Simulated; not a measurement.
# MgH2 (P4_2/mnm): converging the G0W0 gap, part 2 of 2

Wanted: a G0W0 gap for MgH2 (P4_2/mnm) that is converged in bands and cutoff, or an estimate of the limit.

G0W0 on PBE, plane waves, PAW. Known limits of the many-body steps: not at the basis limit; coarse k mesh.

So far. Step 4 (395 empty bands, screening to 200 eV): Against the run with 4×4×6 mesh, 183 empty bands, screening to 120 eV, the gap moves by +0.09 eV. Step 5 (Changing the k mesh: 4×4×4 mesh, 183 empty bands …): Against the run with 4×4×6 mesh, 183 empty bands, screening to 120 eV, the gap moves by −0.003 eV.

## 6. Changing the frequency model: 4×4×6 mesh, 183 empty bands, screening to 120 eV, plasmon pole

A plasmon pole stands in for the full frequency dependence of the screening; this run shows what that costs in accuracy.

Contents of input.yaml:

```yaml
crystal:
  lattice:
    - [4.5168, 0.0, 0.0]
    - [0.0, 4.5168, 0.0]
    - [0.0, 0.0, 3.0205]
  atoms:
    - { symbol: Mg, position: [0.0, 0.0, 0.0] }
    - { symbol: Mg, position: [0.5, 0.5, 0.5] }
    - { symbol: H, position: [0.306, 0.306, 0.0] }
    - { symbol: H, position: [0.194, 0.806, 0.5] }
    - { symbol: H, position: [0.694, 0.694, 0.0] }
    - { symbol: H, position: [0.806, 0.194, 0.5] }
kpoints:
  mp_grid: { grid: [4, 4, 6] }
hamiltonian:
  xc: pbe
scf:
  occupations: { method: fixed }
gw:
  n_empty_bands: 183
  ecut_chi: 120
  qp_bands: [v2, c2]
  qp_kpoints: band_edges
  screening: { model: godby_needs }
```

Launch:

```
$ dft run input.yaml --threads 3 --pin off --max-ram 92160MiB --backend cuda --events-out ev --progress --plain --runs-dir out --devices 1 --max-vram 13GiB  # rebuilt from the run's record
```

Numbers of over 12 decimals in the logs are rounded to 6 here.

The program printed:

```text
GPUs: using 1 of 1 available (devices: 1).
[...]
GPU FFT provider: cuFFT
GPU libraries: cuBLAS 13.8.2, cuFFT 12.4.0, cuSOLVER 12.3.4
Crystal: 6 atoms, lattice volume = 61.623 Å³
Basis set: ecut = 420 eV, 1195 PW (Γ)
Bands: 18, of which v1, the nominal top of the filled ones, is band 12 counted from 1 (11 counted from 0)
Symmetry: 16 space group operations
[...]
k-points: 24 of 96
[...]
1    14      6.9939    -5.9488    -3.7532   -10.3980  0.8132     7.6937     7.6899  root
[...]
23    11      0.8681   -15.0523     2.4480   -11.1148  0.7755    -0.6445    -0.6213  root
    23    12      0.8681   -15.0523     2.4480   -11.1148  0.7755    -0.6445    -0.6213  root
    23    13      5.6488    -5.2771    -3.6317    -9.5227  0.8194     6.2656     6.2627  root
    23    14      5.6488    -5.2771    -3.6317    -9.5227  0.8194     6.2656     6.2627  root
[key lines of the parts left out:]
SCF converged after 6 iterations
Free energy (F): -3912.183862 eV
Fermi energy:    1.741094 eV
```

Wall time 19 s (1 × NVIDIA H100 80GB HBM3 (shared by 6 runs) with 3 threads of AMD EPYC 7R13 (Zen 3), shared host); peak memory 1.3 GiB.

Numbers from this step:

* bands summed: 195
* plasmon-pole fit frequency: 23.17 eV
* RPA ε∞ on this mesh (eigenvalues): 3.655, 3.655, 3.667
* plane waves in the screening matrix: 181
* G0W0 gap on the mesh: 5.909 eV
* k of the valence top: 0, 0.25, 0
* k of the conduction bottom: -0.5, -0.5, -0.5
* starting gap on the mesh: 3.908 eV
* least direct G0W0 gap on the computed points: 6.716 eV

Against the run with 4×4×6 mesh, 183 empty bands, screening to 120 eV, the gap moves by +0.013 eV.

## 7. Changing the files: 4×4×6 mesh, 183 empty bands, screening to 120 eV, hard PAW files

Other atomic data (hard PAW) test the pseudisation: the cutoff goes from 420 to 800 eV, with the same valence electrons.

Changes to input.yaml since step 6:

```diff
@@ -16,2 +16,3 @@
   xc: pbe
+  pseudopotentials: { kind: paw, source: dft }
 scf:
@@ -23,2 +24,2 @@
   qp_kpoints: band_edges
-  screening: { model: godby_needs }
+  screening: { model: contour_deformation }
```

The program printed:

```text
GPUs: using 1 of 1 available (devices: 1).
[...]
GPU FFT provider: cuFFT
GPU libraries: cuBLAS 13.8.2, cuFFT 12.4.0, cuSOLVER 12.3.4
Crystal: 6 atoms, lattice volume = 61.623 Å³
Basis set: ecut = 800 eV, 3153 PW (Γ)
Bands: 18, of which v1, the nominal top of the filled ones, is band 12 counted from 1 (11 counted from 0)
Symmetry: 16 space group operations
[...]
k-points: 24 of 96
[...]
1    14      6.9618    -2.8135    -3.6281    -6.8227  0.8167     7.3445     7.3428  root
[...]
23    11      0.8374   -15.0527     2.4862   -11.1194  0.7591    -0.6458    -0.6098  root
    23    12      0.8374   -15.0527     2.4862   -11.1194  0.7591    -0.6458    -0.6098  root
    23    13      5.6125    -5.2675    -3.6303    -9.5169  0.8117     6.2355     6.2316  root
    23    14      5.6125    -5.2675    -3.6303    -9.5169  0.8117     6.2355     6.2316  root
[key lines of the parts left out:]
SCF converged after 6 iterations
Free energy (F): -3912.248565 eV
Fermi energy:    1.710160 eV
```

It took 15 s on 1 × NVIDIA H100 80GB HBM3 (shared by 6 runs) with 3 threads; peak memory 1.4 GiB; 23 s of CPU time.

This step gave:

```
bands summed                                 : 195
RPA ε∞ on this mesh (eigenvalues)            : 3.659, 3.659, 3.671
plane waves in the screening matrix          : 181
G0W0 gap on the mesh                         : 5.891 eV
k of the valence top                         : 0, 0.25, 0
k of the conduction bottom                   : -0.5, -0.5, -0.5
starting gap on the mesh                     : 3.902 eV
least direct G0W0 gap on the computed points : 6.684 eV
```

Against the run with 4×4×6 mesh, 183 empty bands, screening to 120 eV, the gap moves by −0.004 eV.

## 8. The runs together

Times are wall times on 1 × NVIDIA H100 80GB HBM3 (shared by 6 runs) with 3 threads of AMD EPYC 7R13 (Zen 3), shared host, good to a factor of about two.

```tsv
mesh	files	frequency	bands summed	cutoff (eV)	start (eV)	G0W0 (eV)	time	host memory (GiB)
4×4×6	default PAW	contour deformation	77	60	3.908	5.738	13 s	1.0
4×4×6	default PAW	contour deformation	195	120	3.908	5.895	22 s	1.2
4×4×6	default PAW	contour deformation	407	200	3.908	5.986	29 s	1.7
4×4×4	default PAW	contour deformation	195	120	3.908	5.892	13 s	1.1
4×4×6	default PAW	plasmon pole	195	120	3.908	5.909	19 s	1.3
4×4×6	hard PAW	contour deformation	195	120	3.902	5.891	15 s	1.4
```

The parts of the quasiparticle energy at the two band edges (eV; QP = start + Σx + Σc − Vxc):

```tsv
run	edge	start	Σx	Σc	Vxc	Z	QP
77 bands	valence top	1.74	-15.27	2.49	-11.70	0.77	0.66
77 bands	conduction bottom	5.65	-5.28	-3.50	-9.52	0.81	6.40
195 bands	valence top	1.74	-15.27	2.20	-11.70	0.77	0.37
195 bands	conduction bottom	5.65	-5.28	-3.63	-9.52	0.81	6.26
407 bands	valence top	1.74	-15.27	2.08	-11.70	0.77	0.25
407 bands	conduction bottom	5.65	-5.28	-3.65	-9.52	0.81	6.24
```

## 9. Outcome

```json
{
 "77 bands, 60 eV": "5.738 eV",
 "195 bands, 120 eV": "5.895 eV",
 "407 bands, 200 eV": "5.986 eV",
 "estimated limit in bands and cutoff": "6.07 eV",
 "mesh and start": "4×4×6, PBE"
}
```

A line in one over the bands through the two highest rungs gives 6.07 eV, +0.08 eV from the top rung; the pair below gives 6.00 eV, so the estimate is still climbing. The rungs stand 0.33 eV (77 bands), 0.17 eV (195 bands) and 0.08 eV (407 bands) from it. From 77 to 407 bands the gap moves by +0.25 eV while the time grows 2.2-fold. Σc changes by −0.41 eV at the valence top and −0.16 eV at the conduction bottom, so the valence edge carries most of the change. On the 4×4×4 mesh in place of 4×4×6 the gap differs by −0.003 eV, of which −0.0001 eV is already in the start. The plasmon-pole model gives +0.01 eV against contour deformation, 1 % of the correction. Hard PAW files move the gap by −0.004 eV at equal bands and cutoff, −0.01 eV of it in the start. The cheapest rung within 0.1 eV of this estimate is that with 407 bands (29 s). The 4×4×6 mesh misses a band edge: over a band path and its finer mesh (run apart) the PBE gap is 3.72 eV, so the G0W0 gap over the zone may lie about 0.19 eV below its value on the mesh.

[Paths, hosts, dates, memory and timing lines, banners, echoed tables and standing remarks are left out of the program output.]

[Logs are printed without paths, hosts, clocks, repeated set-up lines and the standing remarks that a program may print on its own settings, such as how far it seeks lower states.]

[Runs of the session that timed out or met a known fault of the program may be left out.]

[Cells called generated may have been cut or substituted from an entry of the Crystallography Open Database or the Materials Project.]

[Hosts, paths, dates, database ids (printed as entryN), source tags and the programs' standing remarks are cut or masked in the printed files.]
